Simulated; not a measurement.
# Calculated records

## Structural relaxation of a frame of liquid Al2O3 from 2363 K (110 atoms)

The cell holds 110 atoms: 44 Al and 66 O. Cell: a = 10.829 Å, b = 10.829 Å, c = 10.829 Å, α = 90.0°, β = 90.0°, γ = 90.0°. 110 atoms (44 Al, 66 O) placed at random at 2.93 g/cm^3, melted at 4500 K for 20 ps at fixed volume with the Morse and Coulomb pair potential with partial charges (Pedone, Malavasi, Menziani, Cormack and Segre, J. Phys. Chem. B 110, 11780 (2006)). Snapshot at the end of a hold of 20 ps at 2363 K and fixed volume.; then relaxed.

- method: Kohn-Sham DFT, revPBE, PAW (set soft_2), plane waves
- program: unnamed code
- settings of one run: cutoff 420 eV, 1×1×1 k-mesh, Fermi-Dirac occupations, smearing width 0.204 eV, threads 4, repeats 1×1×1
- cost: 4 runs, 2.5 min in all on 4 threads of AMD EPYC 9R45, shared host (the runs of this entry)
- notes: One k-point samples the zone, so gaps and level spacings can miss the band edges. Between filled and empty levels lie 2.82 eV (at Γ alone); a semilocal functional tends to put such gaps too low. In a disordered cell it changes from sample to sample and from frame to frame.
- energy change in the relaxation: -403.8 meV/atom
- r.m.s. displacement: 0.693 Å
- largest displacement: 2.514 Å
- free energy per atom: -558.3632 eV/atom
- pressure: -0.501 GPa
- r.m.s. force component: 0.00386 eV/Å
- spacing of highest filled and lowest empty level: 2.82 eV
- wall time of the 4 DFT runs: 2.5 min

Relaxation lowers the energy by 404 meV/atom and moves atoms by 0.69 Å r.m.s.; the r.m.s. force component goes from 2.1 to 0.0039 eV/Å, the pressure goes from 4.6 to -0.50 GPa, and the gap from 1.28 to 2.82 eV. By the final cutoffs 15 of 190 bonded pairs parted and 26 joined. From the first step to the last the energy fell by 44.419 eV, and the largest move was 2.51 Å (O64).

[Hosts, paths, dates, database ids (printed as entryN), source tags and the programs' standing remarks are cut or masked in the printed files.]
